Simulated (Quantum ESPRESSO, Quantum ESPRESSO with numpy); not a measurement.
## BeSe: polar coupling, polarons and model mobilities

Aim: how strongly do carriers in BeSe couple to the lattice, and what mobility can be expected?

Main program and level: Quantum ESPRESSO 7.5; DFT PBE, scalar-relativistic, plane waves, PseudoDojo norm-conserving pseudopotentials, table sr-pbe-0.4.1-standard.

The database entry behind the starting cell differs from later determinations by our own check (about 1.3 % short), so it need not match the best structure at ambient conditions.

**1. Starting point**

It takes space group F-43m (No. 216, cubic). The conventional cell has a = 5.070 Å, b = 5.070 Å, c = 5.070 Å, α = 90.00°, β = 90.00°, γ = 90.00°. Nearest to Be lie 4 Se at 2.20 Å. Se has 4 Be at 2.20 Å nearest. Farther neighbours and most contacts between anions are not listed.

**2. Ground state**

The self-consistent density of the unstrained cell, on which its band runs build.

Input file scf.in:

```
 &control
    calculation='scf',
    prefix='x',
    outdir='./tmp',
    pseudo_dir='./pseudo',
    tprnfor=.true.,
    tstress=.true.,
 /
 &system
    ibrav=0,
    nat=2,
    ntyp=2,
    ecutwfc=88.0,
    occupations='fixed',
    nbnd=12,
 /
 &electrons
    conv_thr=1.0d-12,
    mixing_beta=0.7,
    electron_maxstep=100,
 /
ATOMIC_SPECIES
 Be      9.0122  Be.upf
 Se     78.9710  Se.upf
CELL_PARAMETERS angstrom
     0.000000000    2.535000000    2.535000000
     2.535000000    0.000000000    2.535000000
     2.535000000    2.535000000    0.000000000
ATOMIC_POSITIONS crystal
 Be     0.000000000   0.000000000   0.000000000
 Se     0.750000000   0.750000000   0.750000000
K_POINTS automatic
 8 8 8 0 0 0
```

On the command line:

```console
> OMP_NUM_THREADS=1 mpirun -n 4 pw.x -nk 4 -in scf.in > scf.out
```

Log:

```text
Program PWSCF v.7.5

     This program is part of the open-source Quantum ESPRESSO suite
     for quantum simulation of materials; please cite
         "P. Giannozzi et al., J. Phys.:Condens. Matter 21 395502 (2009);
         "P. Giannozzi et al., J. Phys.:Condens. Matter 29 465901 (2017);
         "P. Giannozzi et al., J. Chem. Phys. 152 154105 (2020);
     in publications or presentations arising from this work. More details at

     Message from routine setup:
[...]
Total force =     0.000000     Total SCF correction =     0.000000

     Computing stress (Cartesian axis) and pressure

          total   stress  (Ry/bohr**3)                   (kbar)     P=       55.10
   0.00037458   0.00000000   0.00000000           55.10        0.00        0.00
   0.00000000   0.00037458   0.00000000            0.00       55.10        0.00
   0.00000000   0.00000000   0.00037458            0.00        0.00       55.10

     Writing all to output data dir ./tmp/x.save/ :
     XML data file, charge density, pseudopotentials, collected wavefunctions

   JOB DONE.
[key lines of the parts left out:]
!    total energy              =    -270.49720179 Ry
convergence has been achieved in  10 iterations
```

Wall time 7.7 s (4 MPI ranks of Arm Neoverse V1, shared host); peak memory 0.08 GiB; 30 s of CPU time.

Numbers from this step:

- free energy: -3680.3019 eV
- energy per atom: -1840.1510 eV
- volume per atom: 16.29 Å³
- pressure: 5.510 GPa
- gap on the ground-state mesh: 2.536 eV

At this level the gap is 2.54 eV on the k-mesh of the self-consistent run, which can miss the band edges.

**3. Effective masses**

The curvature is taken from levels at small steps around each extremum, in 13 directions and at two step lengths.

Input file bands.in:

```
 &control
  verbosity = 'high'
    calculation='bands',
    prefix='x',
    outdir='./tmp',
    pseudo_dir='./pseudo',
 /
 &system
  nbnd = 18
    ibrav=0,
    nat=2,
    ntyp=2,
    ecutwfc=88.0,
    occupations='fixed',
 /
 &electrons
  diago_full_acc = .true.
  diago_thr_init = 1.0d-9
    conv_thr=1.0d-12,
    mixing_beta=0.7,
    electron_maxstep=100,
 /
ATOMIC_SPECIES
 Be      9.0122  Be.upf
 Se     78.9710  Se.upf
CELL_PARAMETERS angstrom
     0.000000000    2.535000000    2.535000000
     2.535000000    0.000000000    2.535000000
     2.535000000    2.535000000    0.000000000
ATOMIC_POSITIONS crystal
 Be     0.000000000   0.000000000   0.000000000
 Se     0.750000000   0.750000000   0.750000000
K_POINTS crystal
 106
   0.000000000 -0.500000000 -0.500000000 1
   0.000000000 -0.483861689 -0.483861689 1
   0.016138311 -0.500000000 -0.483861689 1
   0.016138311 -0.483861689 -0.500000000 1
   0.011411509 -0.488588491 -0.477176981 1
  -0.011411509 -0.488588491 -0.500000000 1
   0.011411509 -0.477176981 -0.488588491 1
  -0.011411509 -0.500000000 -0.488588491 1
      [... 98 more points cut here ...]
```

On the command line:

```console
> OMP_NUM_THREADS=1 mpirun -n 4 pw.x -nk 4 -in bands.in > bands.out
```

Log:

```text
[banner, memory and clock lines left out]
Program PWSCF v.7.5

     Atomic positions and unit cell read from directory:
     ./tmp/x.save/

     Message from routine setup:
     using ibrav=0 with symmetry is DISCOURAGED, use correct ibrav instead

     G-vector sticks info

     bravais-lattice index     =            0
     lattice parameter (alat)  =       6.7747  a.u.
     unit-cell volume          =     219.8672 (a.u.)^3
     number of atoms/cell      =            2
     number of atomic types    =            2
     number of electrons       =        20.00
[...]
-91.4329 -38.7125 -38.7101 -38.7101 -38.7050 -38.7036  -4.0120   2.8449
[...]
24.9085  24.9085

          k =-0.7071 0.0228-0.0000 (  3038 PWs)   bands (ev):

[...]
24.7579  24.9016

          k =-0.7071 0.0000 0.0228 (  3038 PWs)   bands (ev):

[...]
24.7579  24.9016

     [... levels at further points cut ...]
          k = 0.0099-0.0099-0.0099 (  3116 PWs)   bands (ev):

   -91.4330 -38.7122 -38.7122 -38.7122 -38.7045 -38.7045  -5.9537   8.1103
     8.1299   8.1299  12.8366  13.1628  13.1628  13.1746  20.4583  20.8270
    20.8270  22.8938

     XML data file, pseudopotentials, collected wavefunctions
```

It took 17 s on 4 MPI ranks; peak memory 0.09 GiB; 69 s of CPU time.

This step gave:

```yaml
gap: 2.536 eV
least_direct_gap_at_the_extrema: 4.697 eV
```

Principal masses from central differences at 0.008 and 0.03 1/Å; none where several bands meet, where no mass tensor could be fitted or where the gap at the point is too small for a parabola; 0.04 and 0.08 1/Å away from Γ, extrapolated to zero step, since the plane-wave count jumps with k. Band extrema:

```
      band  point  k1   k2   k3  valleys in the zone  degeneracy  E - E_VBM (eV)  direct gap there (eV)  m1 (m_e)  m2 (m_e)  m3 (m_e)  DOS mass of one valley (m_e)  conductivity mass (m_e)  non-parabolicity (1/eV)
conduction      X   0  0.5  0.5                    3           1           2.536                  5.346      0.26      0.26     0.856                         0.387                    0.339                        -
   valence      Γ   0    0    0                    1           3               0                  4.697         -         -         -                             -                        -                        -
```

The refined gap is 2.536 eV, within a few meV of the value on the ground-state mesh. The valence top is threefold here, which spin–orbit coupling would split.

**4. Deformation potentials**

Levels of different cells share no zero. Differences between bands need none; single edges are taken against the potential at the nuclei and a deep semicore band.

This step: DFT PBE, scalar-relativistic, plane waves, PseudoDojo norm-conserving pseudopotentials, table sr-pbe-0.4.1-standard (Quantum ESPRESSO with numpy post-processing).

Numbers from this step:

```
bulk modulus                            : 96.6 GPa
conduction volume potential             : 4.484 eV, from the deepest semicore band
valence volume potential                : 2.139 eV, from the deepest semicore band
C11                                     : 150.9 GPa
C12                                     : 69.3 GPa
C44                                     : 73.8 GPa
shear deformation potential b           : -1.888 eV (Bir-Pikus, valence band at Γ)
shear deformation potential d           : -5.13 eV (Bir-Pikus, valence band at Γ)
Ξu of the X valleys                     : 7.373 eV, Herring-Vogt Xi_u of that conduction valley
effective acoustic potentials           : 6.79, 7.31 eV, electrons and holes, as the scattering model takes them: the volume part, with a shear part where a uniaxial potential or b and d were obtained; below cubic symmetry the r.m.s. over the strain directions that were run, each counted once
volume deformation potential of the gap : 2.345 eV, dE_gap/dlnV
pressure coefficient of the gap         : -24.3 meV/GPa
```

Central differences at +-0.01; hydro per unit volume strain; trig: xy = yz = xz; mean over a degenerate set; potential at the nuclei: smooth potential under a Gaussian of 0.2 Å, mean over atoms; neither reference gives absolute potentials. Deformation, by row:

```
strain        band  point  kx (Å⁻¹)  ky (Å⁻¹)  kz (Å⁻¹)  dE/d(strain), from the electrostatic potential at the nuclei (eV)  the same from the deepest semicore band (eV)  lowest branch less the mean (eV)  highest branch less the mean (eV)
 hydro  conduction      X    -1.239         0         0                                                              2.573                                         4.484                                 -                                  -
 hydro     valence      Γ         0         0         0                                                              0.228                                         2.139                                 0                                  0
    zz  conduction      X    -1.239         0         0                                                              0.115                                         2.027                                 -                                  -
    zz  conduction      X         0         0    -1.239                                                              7.488                                           9.4                                 -                                  -
    zz     valence      Γ         0         0         0                                                               0.23                                         2.142                            -3.776                              1.888
  trig  conduction      X    -1.239         0         0                                                              0.051                                         0.044                                 -                                  -
  trig     valence      Γ         0         0         0                                                              0.004                                        -0.003                            -17.77                              8.886
```

One per cent more volume, by uniform scaling, moves the gap of 2.54 eV by +23 meV.

**5. Linear response at Γ**

Polar scattering is set by the two dielectric constants and the longitudinal optical modes, which linear response at the zone centre gives.

This step: DFT PBE, scalar-relativistic, plane waves, PseudoDojo norm-conserving pseudopotentials, table sr-pbe-0.4.1-standard (Quantum ESPRESSO 7.5).

Input file ph.in:

```
phonons
 &inputph
    prefix='x',
    outdir='./tmp',
    fildyn='g.dyn',
    tr2_ph=1.0d-16,
    epsil=.true.,
 /
0.000000000 0.000000000 0.000000000
```

scf.in is that of step 2.

On the command line:

```console
> OMP_NUM_THREADS=1 mpirun -n 4 ph.x -nk 4 -in ph.in > ph.out
```

Log:

```text
[banner, memory and clock lines left out]
Program PHONON v.7.5

     ./tmp/x.save/

     IMPORTANT: XC functional enforced from input :
     Exchange-correlation= PBE
                           (   1   4   3   4   0   0   0)
     Any further DFT definition will be discarded
     Please, verify this is what you really want

     G-vector sticks info

     Reading collected, re-writing distributed wavefunctions in ./tmp/

     Number and degeneracy of irreps per q-point
       N         xq(1)         xq(2)         xq(3)   N irreps
[...]
freq (    1) =      -0.144006 [THz] =      -4.803519 [cm-1]
     freq (    2) =      -0.144006 [THz] =      -4.803519 [cm-1]
     freq (    3) =      -0.144006 [THz] =      -4.803519 [cm-1]
     freq (    4) =      16.171012 [THz] =     539.406893 [cm-1]
     freq (    5) =      16.171012 [THz] =     539.406893 [cm-1]
     freq (    6) =      16.171012 [THz] =     539.406893 [cm-1]
 **************************************************************************

     Mode symmetry, T_d (-43m)  point group:

     freq (   1-   3) =         -4.8  [cm-1]   --> T_2  G_15 P_4   I+R
     freq (   4-   6) =        539.4  [cm-1]   --> T_2  G_15 P_4   I+R
```

It took 2.6 min on 4 MPI ranks; peak memory 0.25 GiB; 10 min of CPU time.

Numbers from this step:

```
Γ frequencies : -4.8, -4.8, -4.8, 539.4, 539.4, 539.4 cm⁻¹ (negative: imaginary), no sum rule, no LO-TO term
Γ symmetry    : T_2 G_15 P_4 I+R, T_2 G_15 P_4 I+R, T_2 G_15 P_4 I+R, T_2 G_15 P_4 I+R, T_2 G_15 P_4 I+R, T_2 G_15 P_4 I+R
```

ε∞:

```
6.11 0.00 0.00
0.00 6.11 0.00
0.00 0.00 6.11
```

Born charge (rows field, columns displacement), before the sum rule (e), principal values of the symmetric part by kind of site:

```
atom  atoms with these values    low  middle   high   mean
 Be1                        1   1.47    1.47   1.47   1.47
 Se2                        1  -1.48   -1.48  -1.48  -1.48
```

In full for Be1:

```
1.47 0.00 0.00
0.00 1.47 0.00
0.00 0.00 1.47
```

Normalised displacements of the dynamical-matrix file; no sum rule. The modes at Γ (shares of kinetic energy by element, %):

```
mode  frequency (cm⁻¹)          symmetry  Be %  Se %
   1              -4.8  T_2 G_15 P_4 I+R    10    90
   2              -4.8  T_2 G_15 P_4 I+R    10    90
   3              -4.8  T_2 G_15 P_4 I+R    10    90
   4             539.4  T_2 G_15 P_4 I+R    90    10
   5             539.4  T_2 G_15 P_4 I+R    90    10
   6             539.4  T_2 G_15 P_4 I+R    90    10
```

Displacements in mode 6 (539.4 cm⁻¹), the largest set to 1:
```
Be1  1.00  0.33 -0.60
Se2 -0.11 -0.04  0.07
```

The ε∞ is isotropic, 6.11. Mean Born charge (rows field, columns displacement), before the sum rule: Be1 1.47, Se2 -1.48 e.

**6. dynmat.x**

The dynamical matrix is diagonalised with the sum rule, and the modes' dipoles give the ionic part of the static constant.

Input file dynmat.in:

```
 &input
    fildyn='g.dyn',
    asr='simple',
    fileig='dynmat.eig',
    lperm=.true.,
 /
```

On the command line:

```console
> dynmat.x -in dynmat.in > dynmat.out
```

Log:

```text
[banner, memory and clock lines left out]
Program DYNMAT v.7.5

     Reading Dynamical Matrix from file g.dyn
     ...Force constants read
     ...epsilon and Z* read
     A direction for q was not specified:TO-LO splitting will be absent

     Polarizability (A^3 units)
     multiply by 0.369722 for Clausius-Mossotti correction
        13.259658   -0.000000    0.000000
         0.000000   13.259658   -0.000000
        -0.000000    0.000000   13.259658

     IR activities are in (D/A)^2/amu units

# mode   [cm-1]    [THz]      IR
    1     -0.00   -0.0000    0.0000
    2     -0.00   -0.0000    0.0000
    3      0.00    0.0000    0.0000
    4    539.55   16.1753    6.2093
    5    539.55   16.1753    6.2093
    6    539.55   16.1753    6.2093

Electronic dielectric permittivity tensor (relative, adimensional)
[...]
... with zone-center polar mode contributions
[...]
-0.000000    7.510465    0.000000
         0.000000    0.000000    7.510465
```

Run time: 0.47 s. Hardware: 1 thread; peak memory 0.25 GiB.

Numbers from this step:

| Quantity | Value |
| --- | --- |
| frequencies | 0, 0, 0, 539.5, 539.5, 539.5 cm⁻¹ |

Unit eigenvectors of the mass-weighted matrix after the sum rule; no LO-TO term. Modes at Γ, with each element's share of the kinetic energy:

```
mode  frequency (cm⁻¹)          symmetry  Be %  Se %
   1               0.0  T_2 G_15 P_4 I+R    10    90
   2               0.0  T_2 G_15 P_4 I+R    10    90
   3               0.0  T_2 G_15 P_4 I+R    10    90
   4             539.6  T_2 G_15 P_4 I+R    90    10
   5             539.6  T_2 G_15 P_4 I+R    90    10
   6             539.6  T_2 G_15 P_4 I+R    90    10
```

Each mode apart, no LO-TO term. Infrared lines, with heights relative to the strongest:

```
position (cm⁻¹)  lines merged             label  IR intensity, relative
            540             3  T_2 G_15 P_4 I+R                     100
```

ε₀ (ions relaxed, fixed cell):

```
7.51 0.00 0.00
0.00 7.51 0.00
0.00 0.00 7.51
```

The highest mode in this list at Γ, 539.6 cm⁻¹, is mostly motion of Be (90 % of the kinetic energy). The infrared spectrum is led by the line at 540 cm⁻¹ (T_2 G_15 P_4 I+R).

**7. Zone-centre modes with the field of longitudinal waves**

Input file dynmat.in:

```
 &input
    fildyn='g.dyn',
    asr='simple',
    fileig='dynmat.eig',
    q(1)=1.0,
    q(2)=0.0,
    q(3)=0.0,
 /
```

On the command line:

```console
> dynmat.x -in dynmat.in > dynmat.out
```

Log:

```text
[banner, memory and clock lines left out]
Program DYNMAT v.7.5

     Reading Dynamical Matrix from file g.dyn
     ...Force constants read
     ...epsilon and Z* read

     Polarizability (A^3 units)
     multiply by 0.369722 for Clausius-Mossotti correction
        13.259658   -0.000000    0.000000
         0.000000   13.259658   -0.000000
        -0.000000    0.000000   13.259658

     IR activities are in (D/A)^2/amu units

# mode   [cm-1]    [THz]      IR
    1     -0.00   -0.0000    0.0000
    2      0.00    0.0000    0.0000
    3      0.00    0.0000    0.0000
    4    539.55   16.1753    6.2093
    5    539.55   16.1753    6.2093
    6    597.99   17.9274    6.2093
```

Wall time 0.47 s (1 thread); peak memory 0.25 GiB.

This step gave:

* frequencies: 0, 0, 0, 539.5, 539.5, 598.0 cm⁻¹

[end of part 1 of 2]

[Launcher and loader lines and one remark on files are left out of these logs.]

[Logs are printed without paths, hosts, clocks, repeated set-up lines and the standing remarks that a program may print on its own settings, such as how far it seeks lower states.]

[Hosts, paths, dates, database ids (printed as entryN), source tags and the programs' standing remarks are cut or masked in the printed files.]
